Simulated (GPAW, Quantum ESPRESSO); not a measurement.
# In K ELNES/XANES of CaIn (Pm-3m) from DFT, part 2 of 4

Do two independent programs agree on the In K edge of CaIn (Pm-3m)? The same cell and functional are run with XSpectra and with GPAW.

Quantum ESPRESSO 7.5 and GPAW 26.7.0; core-hole supercells, plane-wave PAW LDA.

So far. Step 2 (The field without a hole (Quantum ESPRESSO)): On this mesh the highest filled and lowest empty levels lie 0.46 eV apart, but the smearing tails reach them, so the set-up went on as for a metal, with the excited electron kept in a neutral cell. Step 3 (Spectrum without a core hole, In atom 1 (Quantum …): Main maxima below 30 eV (height): 9.7 eV (1.09) and 28.7 eV (1.18). A K edge sees empty p states on the absorber.

## 6. Supercell with XCH, In atom 1 (Quantum ESPRESSO)

Level of this step: plane-wave PAW DFT, LDA, scalar-relativistic, self-consistent field (Quantum ESPRESSO).

The holes are 6.7 Å apart. The excited electron is kept in the cell, where it fills the lowest empty states and screens the hole.

Contents of scf.in:

```
&control
   calculation='scf', prefix='x', pseudo_dir='../pp', outdir='tmp', tprnfor=.true.
/
&system
   ibrav=0, nat=8, ntyp=3, nbnd=58
   ecutwfc=45, ecutrho=310
   occupations='smearing', smearing='mv', degauss=0.015
/
&electrons
   conv_thr=8.0e-08, electron_maxstep=120
   mixing_beta=0.5
/
ATOMIC_SPECIES
In0 1.0 In.lda-dn-kjpaw-1sch.UPF
In 1.0 In.lda-dn-kjpaw.UPF
Ca 1.0 Ca.lda-spn-kjpaw.UPF
CELL_PARAMETERS angstrom
  3.84336532 3.84336532 3.84336532
  -3.84336532 3.84336532 -3.84336532
  -3.84336532 3.84336532 3.84336532
ATOMIC_POSITIONS crystal
In0  0.50000000 0.00000000 0.00000000
In   0.00000000 0.50000000 0.00000000
In   0.50000000 0.50000000 0.50000000
In   0.00000000 0.00000000 0.50000000
Ca   0.00000000 0.00000000 0.00000000
Ca   0.50000000 0.50000000 0.00000000
Ca   0.00000000 0.50000000 0.50000000
Ca   0.50000000 0.00000000 0.50000000
K_POINTS automatic
5 5 5 0 0 0
```

Started as:

```
> OMP_NUM_THREADS=1 mpirun --oversubscribe --bind-to none -np 4 pw.x -nk 4 -in scf.in > scf.out
```

Numbers of over 12 decimals in the logs are rounded to 6 here.

What it wrote:

```text
     [... banner and references ...]
[banner, memory and clock lines left out]
using ibrav=0 with symmetry is DISCOURAGED, use correct ibrav instead

     G-vector sticks info

     bravais-lattice index     =            0
     lattice parameter (alat)  =      12.5797  a.u.
     unit-cell volume          =    1532.4686 (a.u.)^3
     number of atoms/cell      =            8
     number of atomic types    =            3
     number of electrons       =        93.00
     number of Kohn-Sham states=           58
     kinetic-energy cutoff     =      45.0000  Ry
     charge density cutoff     =     310.0000  Ry
     scf convergence threshold =      8.0E-08
     mixing beta               =       0.5000
     number of iterations used =            8  plain     mixing
     Exchange-correlation= SLA  PZ   NOGX NOGC
                           (   1   1   0   0   0   0   0)

     celldm(1)=  12.579725  celldm(2)=   0.000000  celldm(3)=   0.000000
     celldm(4)=   0.000000  celldm(5)=   0.000000  celldm(6)=   0.000000

     crystal axes: (cart. coord. in units of alat)
               a(1) = (   0.577350   0.577350   0.577350 )
               a(2) = (  -0.577350   0.577350  -0.577350 )
               a(3) = (  -0.577350   0.577350   0.577350 )

     reciprocal axes: (cart. coord. in units 2 pi/alat)
               b(1) = (  0.866025  0.866025  0.000000 )
               b(2) = ( -0.000000  0.866025 -0.866025 )
               b(3) = ( -0.866025  0.000000  0.866025 )

     PseudoPot. #1 for In:     Pseudo is Projector augmented-wave + core cor, Zval = 14.0

     PseudoPot. #2 for In:     Pseudo is Projector augmented-wave + core cor, Zval = 13.0

[...]
End of self-consistent calculation

          k = 0.0000 0.0000 0.0000 (  7803 PWs)   bands (ev):

   -32.4163 -32.4031 -32.4031 -32.4031 -13.7345 -13.7345 -13.7345 -13.7276
   -13.7276 -13.7276 -13.6394 -13.6394 -13.6394 -13.6246 -13.6246 -13.6124
   -12.6105 -12.6105 -12.6105 -12.5842 -12.5842  -5.7941  -5.7941  -5.7941
    -5.7817  -5.7817  -5.7669  -5.7669  -5.7669  -5.7597  -5.7360  -5.7360
    -5.7360  -5.6934  -5.6934  -5.6349   0.5413   2.7320   3.7866   3.7866
     6.6853   6.6853   6.6853   7.1532   7.1532   7.1532   9.0625   9.0625
     9.0625   9.5988   9.5988  11.0585  11.0585  11.0585  11.5163  11.5165
    11.5176  11.6012

     [... bands of 9 further k-points ...]

     the Fermi energy is     8.4801 ev

!    total energy              =   -2113.65677205 Ry
     total all-electron energy =    -50383.195214 Ry
     estimated scf accuracy    <       0.00000002 Ry
     smearing contrib. (-TS)   =      -0.00050144 Ry
     internal energy E=F+TS    =   -2113.65627060 Ry

     The total energy is F=E-TS. E is the sum of the following terms:
     one-electron contribution =    -286.67559752 Ry
     hartree contribution      =     200.16543414 Ry
     xc contribution           =    -232.15701523 Ry
     ewald contribution        =    -547.79348005 Ry
     one-center paw contrib.   =   -1247.19561195 Ry

     convergence has been achieved in  10 iterations

     Forces acting on atoms (cartesian axes, Ry/au):

     atom    1 type  1   force =     0.00000000    0.00000000    0.00000000
     atom    2 type  2   force =     0.00000000   -0.00000000   -0.00000000
     atom    3 type  2   force =     0.00000000   -0.00000000    0.00000000
[...]
atom    7 type  3   force =    -0.00000000   -0.00000000    0.00000000
     atom    8 type  3   force =    -0.00000000    0.00000000   -0.00000000

     Total force =     0.000000     Total SCF correction =     0.000000

     XML data file, charge density, pseudopotentials, collected wavefunctions
```

Wall time 61 s (4 MPI ranks of Arm Neoverse V1, shared host); peak memory 0.27 GiB; 4.1 min of CPU time.

Energy with the hole: -685498.293 eV, cores included.

## 7. Spectrum with XCH, In atom 1 (Quantum ESPRESSO)

The Lanczos recursion gives the spectrum without computing empty bands; each polarisation needs a run of its own on the full k mesh. xe0 is set between filled and empty states, and states below it are cut, here at the Fermi level, which holds the excited electron. The file of filecore holds the core orbital, taken from the hole-free data set.

Contents of xspectra.in:

```
&input_xspectra
   calculation='xanes_dipole', edge='K'
   prefix='x', outdir='tmp', xiabs=1, xe0=8.4801
   xonly_plot=.false., x_save_file='xanes.sav'
   xniter=3000, xcheck_conv=20, xerror=0.005
   xcoordcrys=.false., xepsilon(1)=1, xepsilon(2)=0, xepsilon(3)=0
/
&plot
   xnepoint=501, xemin=-10, xemax=70, terminator=.true., cut_occ_states=.true.
   xgamma=0.4
/
&pseudos
   filecore='../In.wfc'
/
&cut_occ
   cut_desmooth=0.1, cut_stepl=0.05, cut_stepu=0.05, cut_ierror=1e-5
/
5 5 5 0 0 0
```

Started as:

```
> OMP_NUM_THREADS=1 mpirun --oversubscribe --bind-to none -np 4 xspectra.x -nk 4 -in xspectra.in > xspectra.out
```

What it wrote:

```text
     [... banner and references ...]
Reading input_file

     calculation: xanes_dipole

     xepsilon  [cartesian coordinates]:   1.000000   0.000000   0.000000

     xonly_plot: FALSE
        => complete calculation: Lanczos + spectrum plot

     filecore (core-wavefunction file): ../In.wfc

     main plot parameters:
        cut_occ_states: TRUE
        gamma_mode:  constant
        -> using xgamma [eV]:  0.40
        xemin [eV]: -10.00
        xemax [eV]:  70.00
        xnepoint:  501
        xe0 [eV]:   8.480100 (energy zero read in input file)

     WARNING: variable ef_r is obsolete

                      Reading SCF save directory: x.save

     tmp/x.save/

     Exchange-correlation= PZ
                           (   1   1   0   0   0   0   0)

     G-vector sticks info

                           Getting the Fermi energy

     From SCF save directory:
        ehomo [eV]:    8.7098 (highest occupied level)
        elumo [eV]:    8.8865 (lowest occupied level)
        ef    [eV]:    8.7098

     -> ef (in eV) will be written in x_save_file

                           Energy zero of the spectrum

     -> ef will NOT be used as energy zero of the spectrum
       (because xe0 read in input file)

     G-vector sticks info

     bravais-lattice index     =            0
     lattice parameter (alat)  =      12.5797  a.u.
     unit-cell volume          =    1532.4686 (a.u.)^3
     number of atoms/cell      =            8
     number of atomic types    =            3
     number of electrons       =        93.00
     number of Kohn-Sham states=           58
     kinetic-energy cutoff     =      45.0000  Ry
     charge density cutoff     =     310.0000  Ry
     Exchange-correlation= PZ
                           (   1   1   0   0   0   0   0)

     celldm(1)=  12.579725  celldm(2)=   0.000000  celldm(3)=   0.000000
     celldm(4)=   0.000000  celldm(5)=   0.000000  celldm(6)=   0.000000

     crystal axes: (cart. coord. in units of alat)
               a(1) = (   0.577350   0.577350   0.577350 )
               a(2) = (  -0.577350   0.577350  -0.577350 )
               a(3) = (  -0.577350   0.577350   0.577350 )

     reciprocal axes: (cart. coord. in units 2 pi/alat)
               b(1) = (  0.866025  0.866025  0.000000 )
               b(2) = ( -0.000000  0.866025 -0.866025 )
               b(3) = ( -0.866025  0.000000  0.866025 )

     PseudoPot. #1 for In:     Pseudo is Projector augmented-wave + core cor, Zval = 14.0

     PseudoPot. #2 for In:     Pseudo is Projector augmented-wave + core cor, Zval = 13.0

     PseudoPot. #3 for Ca:     Pseudo is Projector augmented-wave + core cor, Zval = 10.0

     atomic species   valence    mass     pseudopotential
     In0              14.00     1.00000     In( 1.00)
     In               13.00     1.00000     In( 1.00)
     Ca               10.00     1.00000     Ca( 1.00)

     48 Sym. Ops., with inversion, found

   Cartesian axes

     site n.     atom                  positions (alat units)
         1        In0    tau(   1) = (   0.2886751   0.2886751   0.2886751  )
         2        In     tau(   2) = (  -0.2886751   0.2886751  -0.2886751  )
         3        In     tau(   3) = (  -0.2886751   0.8660254   0.2886751  )
         4        In     tau(   4) = (  -0.2886751   0.2886751   0.2886751  )
         5        Ca     tau(   5) = (   0.0000000   0.0000000   0.0000000  )
         6        Ca     tau(   6) = (   0.0000000   0.5773503   0.0000000  )
         7        Ca     tau(   7) = (  -0.5773503   0.5773503   0.0000000  )
         8        Ca     tau(   8) = (   0.0000000   0.5773503   0.5773503  )

     number of k points=   125  Marzari-Vanderbilt smearing, width (Ry)=  0.0150

     Number of k-points >= 100: set verbosity='high' to print them.

     Dense  grid:   141377 G-vectors     FFT dimensions: (  72,  72,  72)

     Smooth grid:    62543 G-vectors     FFT dimensions: (  54,  54,  54)

     The potential is recalculated from file :
     tmp/x.save/charge-density

     Starting wfcs are   68 atomic wfcs
     Checking if some PAW data can be deallocated...

               Reading core wavefunction file for the absorbing atom

     ../In.wfc successfully read

                              Attributing the PAW radii
                     for the absorbing atom [units: Bohr radius]

        PAW proj 1: r_paw(l= 0)= 3.00  (1.5*r_cut)
        PAW proj 2: r_paw(l= 0)= 3.00  (1.5*r_cut)
        PAW proj 3: r_paw(l= 1)= 3.75  (1.5*r_cut)
        PAW proj 4: r_paw(l= 1)= 3.75  (1.5*r_cut)
        PAW proj 5: r_paw(l= 2)= 2.55  (1.5*r_cut)
        PAW proj 6: r_paw(l= 2)= 2.55  (1.5*r_cut)

        NB: The calculation will not necessary use all these r_paw values.
            - For a edge in the electric-dipole approximation,
              only the r_paw(l=1) values are used.
            - For a K edge in the electric-quadrupole approximation,
              only the r_paw(l=2) values are used.

            - For a L2 or L3 edge in the electric-quadrupole approximation,

              all projectors (s, p and d) are used.

                          Starting XANES calculation
                     in the electric dipole approximation

     Method of calculation based on the Lanczos recursion algorithm
        - STEP 1: Construction of a kpoint-dependent Lanczos basis,
          in which the Hamiltonian is tridiagonal (each 'iter'
          corresponds to the calculation of one more Lanczos vector)
        - STEP 2: Calculation of the cross-section as a continued fraction
          averaged over the k-points.

     ... Begin STEP 1 ...

        Radial transition matrix element(s) used in the calculation of the
        initial vector of the Lanczos basis (|tilde{phi}_abs> normalized)
        | For PAW proj. (l=1) #1: radial matrix element =   0.001086855
        | For PAW proj. (l=1) #2: radial matrix element =   0.001539372

NB: the    32 k-point are not all listed below because npool=  4
        |-------------------------------------------------------------
        ! k-point #     1:  ( 0.0000,  0.0000,  0.0000),  0.0160,   1
        |-------------------------------------------------------------
 okvan= T
        |   Norm of the initial Lanczos vector: 0.18409620E-02
        |   Estimated error at iter     20:   1.01172268
        |   Estimated error at iter     40:   0.49280415
        |   Estimated error at iter     60:   0.46336036
        |   Estimated error at iter     80:   0.33460623
        |   Estimated error at iter    100:   0.25019939
[...]
!   => CONVERGED at iter    240 with error=  0.00184106
        |-------------------------------------------------------------
        ! k-point #     2:  (-0.1732,  0.0000,  0.1732),  0.0160,   1
        |-------------------------------------------------------------
 okvan= T
        |   Norm of the initial Lanczos vector: 0.18409622E-02
[...]
!   => CONVERGED at iter    620 with error=  0.00180562
        |-------------------------------------------------------------
     [... 29 further k-points ...]
        ! k-point #    32:  ( 0.0000,  0.3464, -0.0000),  0.0160,   1
        |-------------------------------------------------------------
 okvan= T
        |   Norm of the initial Lanczos vector: 0.18409621E-02
[...]
|   Estimated error at iter    400:   0.01835069
        |   Estimated error at iter    420:   0.01291085
        |   Estimated error at iter    440:   0.00823632
        !   => CONVERGED at iter    460 with error=  0.00304163

     Results of STEP 1 successfully written in x_save_file
     x_save_file name:
     ->  xanes.sav
     x_save_file version:  2

     ... End STEP 1 ...

     ... Begin STEP 2 ...

     The spectrum is calculated using the following parameters:
        xe0 [eV]:    8.4801
        the occupied states are elimintate from the spectrum
        xemin [eV]: -10.00
        xemax [eV]:  70.00
        xnepoint:  501
        constant broadening parameter [eV]:    0.400
        Core level energy [eV]: -0.2794E+05
         (from electron binding energy of neutral atoms in X-ray data booklet)

     Cross-section successfully written in xanes.dat

     ... End STEP 2 ...

                                END JOB XSpectra
```

Wall time 3.1 min (4 MPI ranks); peak memory 0.19 GiB; 12 min of CPU time.

The In K spectrum, In atom 1, excited-electron core hole (neutral cell) (energy from the energy zero of the input (xe0, at the border of filled and empty states); intensity scaled to a mean of 1 over the first 20 eV; folded afterwards to Lorentzian half width 3.96 eV; the points at xe0, where the cut of filled states can leave a spike, are interpolated):

| E (eV) | intensity |
| --- | --- |
| -2.0 | 0.45 |
| -1.5 | 0.50 |
| -1.0 | 0.55 |
| -0.5 | 0.60 |
| 0.0 | 0.65 |
| 0.5 | 0.71 |
| 1.0 | 0.76 |
| 1.5 | 0.80 |
| 2.0 | 0.85 |
| 2.5 | 0.88 |
| 3.0 | 0.92 |
| 3.5 | 0.95 |
| 4.0 | 0.99 |
| 4.5 | 1.02 |
| 5.0 | 1.05 |
| 5.5 | 1.08 |
| 6.0 | 1.10 |
| 6.5 | 1.11 |
| 7.0 | 1.11 |
| 7.5 | 1.11 |
| 8.0 | 1.11 |
| 8.5 | 1.10 |
| 9.0 | 1.09 |
| 9.5 | 1.08 |
| 10.0 | 1.07 |
| 10.5 | 1.06 |
| 11.0 | 1.05 |
| 11.5 | 1.04 |
| 12.0 | 1.03 |
| 12.5 | 1.02 |
| 13.0 | 1.02 |
| 13.5 | 1.01 |
| 14.0 | 1.01 |
| 14.5 | 1.01 |
| 15.0 | 1.01 |
| 15.5 | 1.01 |
| 16.0 | 1.01 |
| 16.5 | 1.01 |
| 17.0 | 1.01 |
| 17.5 | 1.00 |
| 18.0 | 1.00 |
| 18.5 | 0.99 |
| 19.0 | 0.99 |
| 19.5 | 0.98 |
| 20.0 | 0.98 |
| 20.5 | 0.97 |
| 21.0 | 0.97 |
| 21.5 | 0.96 |
| 22.0 | 0.96 |
| 22.5 | 0.96 |
| 23.0 | 0.96 |
| 23.5 | 0.96 |
| 24.0 | 0.97 |
| 24.5 | 0.97 |
| 25.0 | 0.98 |
| 25.5 | 0.98 |
| 26.0 | 0.98 |
| 26.5 | 0.99 |
| 27.0 | 0.99 |
| 27.5 | 0.98 |
| 28.0 | 0.98 |
| 28.5 | 0.97 |
| 29.0 | 0.97 |
| 29.5 | 0.96 |
| 30.0 | 0.95 |
| 30.5 | 0.93 |
| 31.0 | 0.92 |
| 31.5 | 0.91 |
| 32.0 | 0.90 |

Main maxima below 30 eV (height): 7.3 eV (1.12) and 26.8 eV (0.99). 

## 8. Ground state of the crystal (GPAW)

The second program starts from its own ground state, on the same cell and functional.

Contents of scf.py:

```python
import numpy as np
from ase import Atoms
from ase.parallel import parprint, paropen
from gpaw import GPAW, PW, FermiDirac, Mixer, MixerDif, setup_paths
from gpaw.test import gen
setup_paths.insert(0, '.')
gen('In', name='nch1s', xcname='LDA', corehole=(1, 0, 0), write_xml=True)
from gpaw.mpi import world
world.barrier()

atoms = Atoms('InCa',
    cell=[[3.84336532, 0, 0],
     [0, 3.84336532, 0],
     [0, 0, 3.84336532]],
    scaled_positions=[[0.5, 0.5, 0.5],
     [0, 0, 0]],
    pbc=True)
atoms.calc = calc = GPAW(legacy_gpaw=True, mode=PW(500, force_complex_dtype=True), xc='LDA', setups={0: 'nch1s'},
    kpts={'size': (7, 7, 7), 'gamma': True}, occupations=FermiDirac(0.05),
    charge=0, mixer=Mixer(0.1, 5, 50), maxiter=150,
    convergence={'density': 0.0001, 'eigenstates': 1e-6}, txt='scf.txt')
energy = atoms.get_potential_energy() + calc.get_reference_energy()
ef = calc.get_fermi_level()
out = dict(energy=energy, fermi=ef, forces=atoms.get_forces().tolist())
parprint(f'all-electron energy {energy:.4f} eV, Fermi level {ef:.4f} eV')
ev = np.array([[calc.get_eigenvalues(k, s) for k in range(len(calc.get_ibz_k_points()))] for s in range(calc.get_number_of_spins())])
out['homo'], out['lumo'], out['counts'] = ev[ev < ef].max(), ev[ev > ef].min(), sorted(set((ev < ef).sum((0, 2)).tolist()))
out['filled'] = (ev[:, 0] < ef).sum(1).tolist()
import json
with paropen('out.json', 'w') as f:
    json.dump(out, f)
```

Started as:

```
> OMP_NUM_THREADS=1 mpirun -n 4 gpaw python scf.py
```

What it wrote:

```text
Input parameters:
  convergence: {density: 0.0001,
                eigenstates: 1e-06}
  kpts: {gamma: True,
         size: (7, 7, 7)}
  maxiter: 150
  mixer: {backend: pulay,
          beta: 0.1,
          method: separate,
          nmaxold: 5,
          weight: 50}
  mode: {ecut: 500.0,
         force_complex_dtype: True,
         name: pw}
  occupations: {fixmagmom: False,
                name: fermi-dirac,
[...]
*s    :     0.688594
5p(1) :    -0.099218     1.008179
*p    :     0.900782
4d(10):    -0.688051     0.308169
*d    :     0.311949
--------------------------------

Diagonalizing with gridspacing h=0.050

state   all-electron     PAW
-------------------------------
5s:      -0.311406    -0.312130
5p:      -0.099218    -0.099945
4d:      -0.688051    -0.689005
*f:                    0.063553
-------------------------------
all-electron energy -178307.5718 eV, Fermi level 5.3672 eV
[key lines of the parts left out:]
Converged after 12 iterations.
Dipole moment: (0.000000, 0.000000, 0.000000) |e|*Ang
Free energy:     -6.874482
Fermi level: 5.36724
```

The mesh shows no gap, so the system is treated as a metal and the core electron is put at the Fermi level (neutral cell).

(Continued in part 3 of 4.)

[Banner, clock and machine lines of the logs are left out without a mark of their own.]

[Logs are printed without paths, hosts, clocks, repeated set-up lines and the standing remarks that a program may print on its own settings, such as how far it seeks lower states.]

[Hosts, paths, dates, database ids (printed as entryN), source tags and the programs' standing remarks are cut or masked in the printed files.]

[Lists of maxima count a maximum above −3 eV only where it reaches 4 % of the highest in the window and stands out from its surroundings by 2 % of it (1.5 % where it reaches 55 %); shoulders and weaker maxima are passed over, and of the rest the first, up to two pre-edge ones and the few strongest are named.]
